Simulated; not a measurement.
# Nb_Al in AlN (P6_3mc), charge +1

Wanted: the geometry of Nb_Al at charge +1 in AlN (P6_3mc), and the states that it brings. We take a cell of 72 host atoms with 1 Al taken out and 1 Nb put in.

Method: plane-wave PAW DFT, r2SCAN; relaxation and single points of a defect supercell at fixed charge in a uniform background.

## (1) The starting structure

The cell holds 72 atoms: 35 Al, 36 N and 1 Nb. Cell: a = 9.320 Å, b = 9.320 Å, c = 9.956 Å, α = 90.0°, β = 90.0°, γ = 120.0°. It derives from AlN (space group P6_3mc). Nearest the centre at fractional (0.444, 0.556, 0.500): Nb34 at 0.00 Å, N11 at 1.89 Å, N43 at 1.89 Å, N35 at 1.89 Å, N40 at 1.90 Å, Al9 at 3.07 Å, Al13 at 3.07 Å, Al41 at 3.07 Å. The cell carries charge +1.

Structure file:

```xyz
72
Lattice="9.3196 0.0000 0.0000 -4.6598 8.0710 0.0000 0.0000 0.0000 9.9565" Properties=species:S:1:pos:R:3 pbc="T T T"
Al    1.5533    0.8968    2.4852
Al    0.0000    1.7936    4.9743
N     1.5533    0.8968    4.3848
N     0.0000    1.7936    1.8957
Al    1.5533    0.8968    7.4634
Al    0.0000    1.7936    9.9525
N     1.5533    0.8968    9.3631
N     0.0000    1.7936    6.8739
Al    0.0000    3.5871    2.4852
Al   -1.5533    4.4839    4.9743
N     0.0000    3.5871    4.3848
N    -1.5533    4.4839    1.8957
Al    0.0000    3.5871    7.4634
Al   -1.5533    4.4839    9.9525
N     0.0000    3.5871    9.3631
N    -1.5533    4.4839    6.8739
Al   -1.5533    6.2774    2.4852
Al   -3.1065    7.1742    4.9743
N    -1.5533    6.2774    4.3848
N    -3.1065    7.1742    1.8957
Al   -1.5533    6.2774    7.4634
Al   -3.1065    7.1742    9.9525
N    -1.5533    6.2774    9.3631
N    -3.1065    7.1742    6.8739
Al    4.6598    0.8968    2.4852
Al    3.1065    1.7936    4.9743
N     4.6598    0.8968    4.3848
N     3.1065    1.7936    1.8957
Al    4.6598    0.8968    7.4634
Al    3.1065    1.7936    9.9525
N     4.6598    0.8968    9.3631
N     3.1065    1.7936    6.8739
Al    3.1065    3.5871    2.4852
Nb    1.5533    4.4839    4.9743
N     3.1065    3.5871    4.3848
N     1.5533    4.4839    1.8957
Al    3.1065    3.5871    7.4634
Al    1.5533    4.4839    9.9525
N     3.1065    3.5871    9.3631
N     1.5533    4.4839    6.8739
Al    1.5533    6.2774    2.4852
Al    0.0000    7.1742    4.9743
N     1.5533    6.2774    4.3848
N     0.0000    7.1742    1.8957
Al    1.5533    6.2774    7.4634
Al    0.0000    7.1742    9.9525
N     1.5533    6.2774    9.3631
N     0.0000    7.1742    6.8739
Al    7.7663    0.8968    2.4852
Al    6.2130    1.7936    4.9743
N     7.7663    0.8968    4.3848
N     6.2130    1.7936    1.8957
Al    7.7663    0.8968    7.4634
Al    6.2130    1.7936    9.9525
N     7.7663    0.8968    9.3631
N     6.2130    1.7936    6.8739
Al    6.2130    3.5871    2.4852
Al    4.6598    4.4839    4.9743
N     6.2130    3.5871    4.3848
N     4.6598    4.4839    1.8957
Al    6.2130    3.5871    7.4634
Al    4.6598    4.4839    9.9525
N     6.2130    3.5871    9.3631
N     4.6598    4.4839    6.8739
Al    4.6598    6.2774    2.4852
Al    3.1065    7.1742    4.9743
N     4.6598    6.2774    4.3848
N     3.1065    7.1742    1.8957
Al    4.6598    6.2774    7.4634
Al    3.1065    7.1742    9.9525
N     4.6598    6.2774    9.3631
N     3.1065    7.1742    6.8739
```

Screening for the image-charge correction: ε∞ = (4.49, 4.49, 4.72), ε0 = (8.15, 8.15, 9.65), computed on the host (DFPT, PBEsol, on the r2SCAN cell), and a cell off the functional's own equilibrium shifts the ionic part.

The cell's shortest repeat is 9.3 Å.

The run is spin-polarised, with the moment locked to 1 μB.

## (2) Relaxation, r2SCAN

Each atom starts 0.05 Å or so off its site in a random direction: a symmetric start keeps its symmetry, and would miss off-centre moves and Jahn–Teller distortions. Forces are taken at one point at (¼, ¼, ¼). The cell holds 1 electron fewer than the neutral one, with a uniform background that keeps it neutral on the whole. The electron count is odd, so at least one spin is unpaired; this run locks the moment at 1 μB.

The input, qp1_M1.relax/input.yaml:

```yaml
crystal:
  lattice:
    - [9.31956554, 9.0e-08, 0.0]
    - [-4.65978284, 8.07098046, 0.0]
    - [0.0, 0.0, 9.95647772]
  atoms:
    - { symbol: Al, position: [0.22222222, 0.11111111, 0.24960167] }
    - { symbol: Al, position: [0.11111111, 0.22222222, 0.49960167] }
    - { symbol: "N", position: [0.22222222, 0.11111111, 0.44039833] }
    - { symbol: "N", position: [0.11111111, 0.22222222, 0.19039833] }
    - { symbol: Al, position: [0.22222222, 0.11111111, 0.74960167] }
    - { symbol: Al, position: [0.11111111, 0.22222222, 0.99960167] }
    - { symbol: "N", position: [0.22222222, 0.11111111, 0.94039833] }
    - { symbol: "N", position: [0.11111111, 0.22222222, 0.69039833] }
    - { symbol: Al, position: [0.22222222, 0.44444444, 0.24960167] }
    - { symbol: Al, position: [0.11111111, 0.55555556, 0.49960167] }
    - { symbol: "N", position: [0.22222222, 0.44444444, 0.44039833] }
    - { symbol: "N", position: [0.11111111, 0.55555556, 0.19039833] }
    - { symbol: Al, position: [0.22222222, 0.44444444, 0.74960167] }
    - { symbol: Al, position: [0.11111111, 0.55555556, 0.99960167] }
    - { symbol: "N", position: [0.22222222, 0.44444444, 0.94039833] }
    - { symbol: "N", position: [0.11111111, 0.55555556, 0.69039833] }
    - { symbol: Al, position: [0.22222222, 0.77777778, 0.24960167] }
    - { symbol: Al, position: [0.11111111, 0.88888889, 0.49960167] }
    - { symbol: "N", position: [0.22222222, 0.77777778, 0.44039833] }
    - { symbol: "N", position: [0.11111111, 0.88888889, 0.19039833] }
    - { symbol: Al, position: [0.22222222, 0.77777778, 0.74960167] }
    - { symbol: Al, position: [0.11111111, 0.88888889, 0.99960167] }
    - { symbol: "N", position: [0.22222222, 0.77777778, 0.94039833] }
    - { symbol: "N", position: [0.11111111, 0.88888889, 0.69039833] }
    - { symbol: Al, position: [0.55555556, 0.11111111, 0.24960167] }
    - { symbol: Al, position: [0.44444444, 0.22222222, 0.49960167] }
    - { symbol: "N", position: [0.55555556, 0.11111111, 0.44039833] }
    - { symbol: "N", position: [0.44444444, 0.22222222, 0.19039833] }
    - { symbol: Al, position: [0.55555556, 0.11111111, 0.74960167] }
    - { symbol: Al, position: [0.44444444, 0.22222222, 0.99960167] }
    - { symbol: "N", position: [0.55555556, 0.11111111, 0.94039833] }
    - { symbol: "N", position: [0.44444444, 0.22222222, 0.69039833] }
    - { symbol: Al, position: [0.55555556, 0.44444444, 0.24960167] }
    - { symbol: Nb, position: [0.44444444, 0.55555556, 0.49960167], spin: 1.0 }
    - { symbol: "N", position: [0.55555556, 0.44444444, 0.44039833] }
    - { symbol: "N", position: [0.44444444, 0.55555556, 0.19039833] }
    - { symbol: Al, position: [0.55555556, 0.44444444, 0.74960167] }
    - { symbol: Al, position: [0.44444444, 0.55555556, 0.99960167] }
    - { symbol: "N", position: [0.55555556, 0.44444444, 0.94039833] }
    - { symbol: "N", position: [0.44444444, 0.55555556, 0.69039833] }
    - { symbol: Al, position: [0.55555556, 0.77777778, 0.24960167] }
    - { symbol: Al, position: [0.44444444, 0.88888889, 0.49960167] }
    - { symbol: "N", position: [0.55555556, 0.77777778, 0.44039833] }
    - { symbol: "N", position: [0.44444444, 0.88888889, 0.19039833] }
    - { symbol: Al, position: [0.55555556, 0.77777778, 0.74960167] }
    - { symbol: Al, position: [0.44444444, 0.88888889, 0.99960167] }
    - { symbol: "N", position: [0.55555556, 0.77777778, 0.94039833] }
    - { symbol: "N", position: [0.44444444, 0.88888889, 0.69039833] }
    - { symbol: Al, position: [0.88888889, 0.11111111, 0.24960167] }
    - { symbol: Al, position: [0.77777778, 0.22222222, 0.49960167] }
    - { symbol: "N", position: [0.88888889, 0.11111111, 0.44039833] }
    - { symbol: "N", position: [0.77777778, 0.22222222, 0.19039833] }
    - { symbol: Al, position: [0.88888889, 0.11111111, 0.74960167] }
    - { symbol: Al, position: [0.77777778, 0.22222222, 0.99960167] }
    - { symbol: "N", position: [0.88888889, 0.11111111, 0.94039833] }
    - { symbol: "N", position: [0.77777778, 0.22222222, 0.69039833] }
    - { symbol: Al, position: [0.88888889, 0.44444444, 0.24960167] }
    - { symbol: Al, position: [0.77777778, 0.55555556, 0.49960167] }
    - { symbol: "N", position: [0.88888889, 0.44444444, 0.44039833] }
    - { symbol: "N", position: [0.77777778, 0.55555556, 0.19039833] }
    - { symbol: Al, position: [0.88888889, 0.44444444, 0.74960167] }
    - { symbol: Al, position: [0.77777778, 0.55555556, 0.99960167] }
    - { symbol: "N", position: [0.88888889, 0.44444444, 0.94039833] }
    - { symbol: "N", position: [0.77777778, 0.55555556, 0.69039833] }
    - { symbol: Al, position: [0.88888889, 0.77777778, 0.24960167] }
    - { symbol: Al, position: [0.77777778, 0.88888889, 0.49960167] }
    - { symbol: "N", position: [0.88888889, 0.77777778, 0.44039833] }
    - { symbol: "N", position: [0.77777778, 0.88888889, 0.19039833] }
    - { symbol: Al, position: [0.88888889, 0.77777778, 0.74960167] }
    - { symbol: Al, position: [0.77777778, 0.88888889, 0.99960167] }
    - { symbol: "N", position: [0.88888889, 0.77777778, 0.94039833] }
    - { symbol: "N", position: [0.77777778, 0.88888889, 0.69039833] }
  host:
    repeats: [3, 3, 2]
    atoms:
      - { symbol: Al, position: [0.66666667, 0.33333333, 0.49920333] }
      - { symbol: Al, position: [0.33333333, 0.66666667, 0.99920333] }
      - { symbol: "N", position: [0.66666667, 0.33333333, 0.88079667] }
      - { symbol: "N", position: [0.33333333, 0.66666667, 0.38079667] }
total_charge: 1
basis:
  ecutwfc: 500
  xc_grid: 2
hamiltonian:
  xc: r2scan
  pseudopotentials: { kind: paw, paw: { folder: soft_1 } }
kpoints:
  mp_grid: { grid: [1, 1, 1], shift: [0.25, 0.25, 0.25] }
magnetization:
  spin_polarized: true
  initial_magnetization: 1
  spin_locking: { lock_magnetization: hard }
scf:
  occupations: { method: fixed }
  max_iter: 60
output:
  forces: true
  charged_corrections:
    epsilon: [4.49, 4.49, 4.72]
    static_epsilon: [8.15, 8.15, 9.65]
    defect_position: [0.444444, 0.555556, 0.499602]
relax:
  f_tol: 0.02
  max_steps: 80
  random_displacement: { amplitude: 0.05, seed: 2960 }
checkpoint:
  write: "../qp1_M1.relax.run"
  compress: false
  write_wavefunctions: true
  write_every: 100000
```

On the command line:

```
$ dft run input.yaml --threads 4 --pin off --max-ram 15073MiB --backend cpu --events-out ev --progress --plain --runs-dir out
```

Numbers of over 12 decimals in the logs are rounded to 6 here.

The program printed:

```text
[... repeated set-up lines and file paths are left out, and long positions are rounded to six places ...]
Warning: This run holds its total moment fixed (magnetization.spin_locking.lock_magnetization: hard) and mixes its density by anderson or broyden (scf.mixing.algorithm, typed or taken by auto). [...]
Engine: dft, x86_64-unknown-linux-gnu
Pseudopotentials: kind: paw
Pseudopotential: Al, paw, valence charge 3, recommended cutoff 500 eV (meta_gga), soft_1/Al.paw
Pseudopotential: N, paw, valence charge 5, recommended cutoff 500 eV (meta_gga), soft_1/N.paw
Pseudopotential: Nb, paw, valence charge 13, recommended cutoff 500 eV (meta_gga), soft_1/Nb.paw
Functional definition: r2SCAN
  parameter k0 = 0.174
  parameter k1 = 0.065
  parameter a1 = 4.9479
  exchange = r2scan_x(k0 = k0, k1 = k1, a1 = a1)
  correlation = r2scan_c
Crystal: 72 atoms, lattice volume = 748.907 Å³
Basis set: ecut = 500 eV, 18913 PW (Γ), exchange–correlation on 144×144×150 points (8 copies of the dense FFT grid, shifted against one another)
Bands: 221, of which v1, the nominal top of the filled ones, is band 149 counted from 1 (148 counted from 0)
Symmetry: 1 space group operations
k-points: 1
Non-local potential: Al, projectors of the file, l = 0: 2, l = 1: 2, l = 2: 1
Non-local potential: N, projectors of the file, l = 0: 2, l = 1: 2, l = 2: 1
Non-local potential: Nb, projectors of the file, l = 0: 3, l = 1: 2, l = 2: 2, l = 3: 1
PAW form: soft (Blöchl's): semilocal exchange-correlation on the pseudo side does not see the compensation charge
PAW frozen core: Al, regenerated for the run's functional (the file was generated under x = pbe(κ = 0.804, μ = 0.219515), c = pbe(β = 0.066725))
PAW frozen core: N, regenerated for the run's functional (the file was generated under x = pbe(κ = 0.804, μ = 0.219515), c = pbe(β = 0.066725))
PAW frozen core: Nb, regenerated for the run's functional (the file was generated under x = pbe(κ = 0.804, μ = 0.219515), c = pbe(β = 0.066725))
PAW one-centre angular grid: Al, 302 points (default); XC on 160 Gauss nodes
PAW one-centre angular grid: N, 302 points (default); XC on 160 Gauss nodes
PAW one-centre angular grid: Nb, 590 points (default); XC on 160 Gauss nodes
Initial density: superposition of atomic densities (chi_scale 0.1, normalization cell, long waves kept (reshape's long-wave potential 0.26 eV rms))
Starting moments: Σ|m| = 1 μB on 1 of 72 sites
Initial wavefunctions: pseudopotential atomic-orbital guess
Functional: x = r2scan, c = r2scan; τ floored in thin density (d = 2e-4 eV/Å³)
SCF iter   1: F=—  HF=-37492.038356 eV  |F-HF|=—  |Δ(HF+E_count)|=         —  Δρ=6.94e-2 (↑6.94e-2 ↓6.92e-2)  dr2=1.75e2  dr2_τ=5.05e0  dr2_m=1.99e-1  M=1.000 μB ∫|m|=1.075 μB  β_m=1.20  ethr=3.10e-3  ⟨swp⟩=4.0  Hψ=1428  notcnv=0  defer=136
preconditioner: auto → Resta (q_TF=auto, 2.339 Å⁻¹)  ε∞=3.4  [insulator: Δε(μ)=0.034 eV  Ē_g=15.022 eV  n_scr=162 (ndim 8)  ℏωp=23.1 eV  f_vac=0.000  ε∞_Penn≈3.4]
spin=Collinear: Resta preconditioning applied to the charge; magnetization (m = ρ↑ − ρ↓) channel mixes plain (no charge-response kernel on spin).
SCF iter   2: F=—  HF=-37456.826422 eV  |F-HF|=—  |Δ(HF+E_count)|=    3.52e1  Δρ=3.57e-2 (↑3.57e-2 ↓3.57e-2)  dr2=4.77e1  dr2_τ=4.08e-1  dr2_m=6.88e-4  M=1.000 μB ∫|m|=1.110 μB  β_m=1.20  ethr=3.10e-3  ⟨swp⟩=3.0  Hψ=769  notcnv=0  defer=140  κ⁻¹=1.0e0(r=1)
SCF iter   3: F=—  HF=-37451.797230 eV  |F-HF|=—  |Δ(HF+E_count)|=    5.03e0  Δρ=1.78e-2 (↑1.77e-2 ↓1.78e-2)  dr2=6.13e0  dr2_τ=6.26e-2  dr2_m=1.35e-3  M=1.000 μB ∫|m|=1.120 μB  β_m=1.20  ethr=3.10e-3  ⟨swp⟩=3.0  Hψ=686  notcnv=0  defer=140  κ⁻¹=6.3e-2(r=2)
SCF iter   4: F=—  HF=-37452.428645 eV  |F-HF|=—  |Δ(HF+E_count)|=   6.31e-1  Δρ=1.18e-2 (↑1.18e-2 ↓1.17e-2)  dr2=2.07e0  dr2_τ=3.06e-2  dr2_m=1.98e-4  M=1.000 μB ∫|m|=1.115 μB  β_m=1.20  ethr=2.07e-3  ⟨swp⟩=2.0  Hψ=389  notcnv=0  defer=139  κ⁻¹=6.7e-3(r=3)
SCF iter   5: F=—  HF=-37452.610278 eV  |F-HF|=—  |Δ(HF+E_count)|=   1.82e-1  Δρ=1.94e-3 (↑1.94e-3 ↓1.92e-3)  dr2=9.59e-2  dr2_τ=1.52e-3  dr2_m=2.83e-4  M=1.000 μB ∫|m|=1.113 μB  β_m=1.20  ethr=6.97e-4  ⟨swp⟩=2.0  Hψ=387  notcnv=0  defer=141  κ⁻¹=2.6e-4(r=4)
SCF iter   6: F=—  HF=-37452.620630 eV  |F-HF|=—  |Δ(HF+E_count)|=   1.04e-2  Δρ=1.03e-3 (↑1.03e-3 ↓8.46e-4)  dr2=1.40e-2  dr2_τ=2.16e-4  dr2_m=3.43e-4  M=1.000 μB ∫|m|=1.109 μB  β_m=1.20  ethr=3.23e-5  ⟨swp⟩=3.0  Hψ=612  notcnv=0  defer=141  κ⁻¹=3.0e-5(r=5)
SCF iter   7: F=—  HF=-37452.621241 eV  |F-HF|=—  |Δ(HF+E_count)|=   6.11e-4  Δρ=8.86e-4 (↑8.86e-4 ↓6.34e-4)  dr2=8.70e-3  dr2_τ=1.04e-4  dr2_m=2.07e-4  M=1.000 μB ∫|m|=1.108 μB  β_m=1.20  ethr=4.71e-6  ⟨swp⟩=2.5  Hψ=684  notcnv=0  defer=141  κ⁻¹=9.7e-6(r=6)
SCF iter   8: F=—  HF=-37452.621372 eV  |F-HF|=—  |Δ(HF+E_count)|=   1.31e-4  Δρ=6.82e-4 (↑6.82e-4 ↓4.59e-4)  dr2=5.30e-3  dr2_τ=3.73e-5  dr2_m=1.10e-4  M=1.000 μB ∫|m|=1.107 μB  β_m=1.20  ethr=2.93e-6  ⟨swp⟩=3.0  Hψ=677  notcnv=0  defer=141  κ⁻¹=2.0e-6(r=7)
SCF iter   9: F=—  HF=-37452.621339 eV  |F-HF|=—  |Δ(HF+E_count)|=   3.25e-5  Δρ=4.56e-4 (↑4.56e-4 ↓3.65e-4)  dr2=2.78e-3  dr2_τ=1.71e-5  dr2_m=1.92e-5  M=1.000 μB ∫|m|=1.108 μB  β_m=1.20  ethr=1.78e-6  ⟨swp⟩=2.5  Hψ=608  notcnv=0  defer=141  κ⁻¹=1.4e-6(r=8)
[...]
relax step  11: F+E_penalty+E_count = -37455.95881512 eV  Δ(F+E_penalty+E_count) = -2.504e-8 eV  max|allowed force component| = 7.641e-3 eV/Å  Δτ_max = 0.0000 Å  (4 SCF iters, accepted)
NSCF: frozen V_eff on 1 k-points
the band table was solved once a step of the walk had ended and its energy, with any forces and stress, was formed, with the checks that follow a solve (2369 applications of the Hamiltonian). They found nothing against the state; [...]
iter 1 solved again at ethr=6.76e-12 eV; its pass at ethr=3.10e-3 eV (dr2=2.01e-8 eV) is discarded
SCF iter   1: F=—  HF=-37455.958815 eV  |F-HF|=—  |Δ(HF+E_count)|=         —  Δρ=1.19e-6 (↑1.19e-6 ↓8.39e-7)  dr2=2.00e-8  dr2_τ=1.77e-10  dr2_m=4.28e-10  M=1.000 μB ∫|m|=1.125 μB  β_m=1.20  ethr=6.76e-12  ⟨swp⟩=1.0  Hψ=1234  notcnv=0
SCF iter   2: F=-37455.958815 eV  HF=-37455.958815 eV  |F-HF|=2.75e-9  |Δ(HF+E_count)|=   2.64e-9  Δρ=9.98e-7 (↑9.98e-7 ↓7.50e-7)  dr2=1.50e-8  dr2_τ=9.43e-11  dr2_m=1.51e-10  M=1.000 μB ∫|m|=1.125 μB  ethr=6.73e-12  ⟨swp⟩=3.0  Hψ=894  notcnv=0
SCF 12 converged in 2 iterations: F = -37455.958815 eV  dr2 = 1.50e-8
NSCF: frozen V_eff on 1 k-points
the band table was solved once a step of the walk had ended and its energy, with any forces and stress, was formed, with the checks that follow a solve (1557 applications of the Hamiltonian). They found nothing against the state; [...]
SCF converged after 2 iterations
Stability not checked: this state was not tested for a lower state beside it, because the mixer in use, unlike msr1, does not test its closes by its own steps (another_mixer; see scf.mixing.algorithm and scf.lower_state_search)
Magnetization: 1.0000 μB (149.0000 up, 148.0000 down)
Absolute magnetization: 1.1291 μB (∫|ρ↑−ρ↓|, with the PAW one-centre terms)
Spin contamination: 0.0045 ħ² per cell (⟨S²⟩ above its minimum at these occupations)
Per-site moments (μB) at R_I (Å): [(4.6508235446050076e-5, 0.776140), (0.000145957, 0.768248), (0.000125569, 0.776596), [... 69 left out ...]
Free energy (F): -37455.958815 eV
Harris-Foulkes:  -37455.958815 eV  (|F-HF|=2.75e-9)
Internal energy: -37455.958815 eV  (E = F + TS)
E sigma→0 (E₀):  -37455.958815 eV
Fermi energy:    10.052348 (↑ 10.052348, ↓ 6.948953) eV
--- Per-component energies (eV) ---
  E_band       = 263.054535
  E_kinetic    = 6021.654727
  E_local      = -8909.428070  (includes V_loc(G=0)·N_el)
  E_nonlocal   = 1654.653372
  E_hartree    = 3341.910453
  E_xc         = -3583.903580
  E_vxc        = -4424.008056  (∫ρ·V_xc dr)
  E_paw        = -24403.385323  (= ΣΔE_a)
  E_vpaw       = -1001.869140  (= ΣTr[D̂ρ^β])
  E_aug_tail   = 0.000452  (compensation charges beyond the density's cutoff)
  E_vtau       = 238.230385  (kinetic-family band-sum trace: ∫τ·v_τ [+ j·A + Jᵃ·Aᵃ] dr)
  E_ewald      = -11574.100298
  E_core_change = -3.360547  (= ΣΔE_core)
  E_smearing   = -0.000000  (= −TS)
  E_closure    = -0.000000  (closes the sum)
  E_deformation_potential = 17.536493  (in the stress; not in F)
  Σ components = -37455.958815   (vs F -37455.958815, Δ=0.00e0)
--- Forces (eV/Å), atoms counted from 1 ---
  atom   1  Al     0.00029685     0.00067629     0.00085603
  atom   2  Al    -0.00052836    -0.00106350     0.00072643
  [... 6 atoms left out ...]
  atom   9  Al    -0.00130255     0.00093888     0.00088695
  [... 1 atom left out ...]
  atom  11  N     -0.00188986     0.00032544    -0.00089667
  [... 1 atom left out ...]
  atom  13  Al     0.00008321     0.00039383     0.00197507
  [... 20 atoms left out ...]
  atom  34  Nb     0.00771806    -0.00630377     0.00271481
  atom  35  N     -0.00318014     0.00287979     0.00209289
  [... 1 atom left out ...]
  atom  37  Al     0.00126811    -0.00050901     0.00207835
  [... 2 atoms left out ...]
  atom  40  N      0.00036939     0.00012811    -0.00170122
  atom  41  Al     0.00059628     0.00221774     0.00444683
  [... 1 atom left out ...]
  atom  43  N     -0.00035729     0.00762395    -0.00154744
  [... 1 atom left out ...]
  atom  45  Al     0.00044387     0.00256911    -0.00015437
  [... 27 atoms left out ...]
  max |Σ_I F_I| component: 1.62e-2 eV/Å
--- Charged-cell corrections in eV (Makov–Payne, q = +1.000 e, ε = [8.150, 8.150, 9.650]) ---
  F (periodic)     = -37455.958815  (uncorrected; the corrections below are reported, never added to it)
  E_corr1          = +0.262777  (monopole, q²α_M/2ε̄L, of the cell on which ε is isotropic)
  F Makov-Payne    = -37455.696038  (F + E_corr1; no measured alignment; for a localised charge, not one spread in a band: unchecked)
  no potential alignment in this run, which stands beside a crystal: run the host's input off dft write-host-input, and read the two finished runs by dft place-levels (neither reads a slab, a wire or a sheet, whose cell leaves a vacuum)
--- Band table (eV) ---
  k-point 0 ↑: bands = ["-48.2375", "-23.9418", "-23.8103", "-23.7732", [... 213 left out ...] "18.0265", "18.0576", "18.1372", "18.1602"]
  k-point 0 ↓: bands = ["-47.6745", "-23.7353", "-22.9258", "-22.8887", [... 213 left out ...] "18.0347", "18.0676", "18.1489", "18.1779"]
--- Relaxed structure (11 steps of the walk, 9 accepted, 0 SCFs on fresh bases) ---
  F+E_penalty+E_count = -37455.95881512 eV   max|allowed force component| = 7.641e-3 eV/Å
  atoms:
    - { symbol: Al, position: [0.221178, 0.111365, 0.249153] }
    - { symbol: Al, position: [0.105851, 0.219233, 0.500643] }
    [... 6 atoms left out ...]
    - { symbol: Al, position: [0.215323, 0.442094, 0.244136] }
    [... 1 atom left out ...]
    - { symbol: N, position: [0.206237, 0.440490, 0.435355] }
    [... 1 atom left out ...]
    - { symbol: Al, position: [0.220355, 0.443353, 0.751961] }
    [... 20 atoms left out ...]
    - { symbol: Nb, position: [0.447165, 0.552668, 0.484952] }
    - { symbol: N, position: [0.564189, 0.435304, 0.437513] }
    [... 1 atom left out ...]
    - { symbol: Al, position: [0.556688, 0.442977, 0.753487] }
    [... 2 atoms left out ...]
    - { symbol: N, position: [0.445188, 0.554565, 0.693813] }
    - { symbol: Al, position: [0.557516, 0.784320, 0.244115] }
    [... 1 atom left out ...]
    - { symbol: N, position: [0.559115, 0.793444, 0.435440] }
    [... 1 atom left out ...]
    - { symbol: Al, position: [0.556328, 0.779321, 0.752013] }
    [... 27 atoms left out ...]
```

The job ended after 2.8 min (4 threads of Intel Xeon 6975P-C (Granite Rapids), shared host; peak memory 2.8 GiB).

(Part 1 of 2 ends here.)

[Logs are printed without paths, hosts, clocks, repeated set-up lines and the standing remarks that a program may print on its own settings, such as how far it seeks lower states.]

[Hosts, paths, dates, database ids (printed as entryN), source tags and the programs' standing remarks are cut or masked in the printed files.]

[A defect's name tells the site on which it was built; relaxed atoms can leave that site.]

[For some hosts the program warned that the k-mesh of the response run may be too coarse for force constants and the static dielectric constant; such warnings are not shown here.]
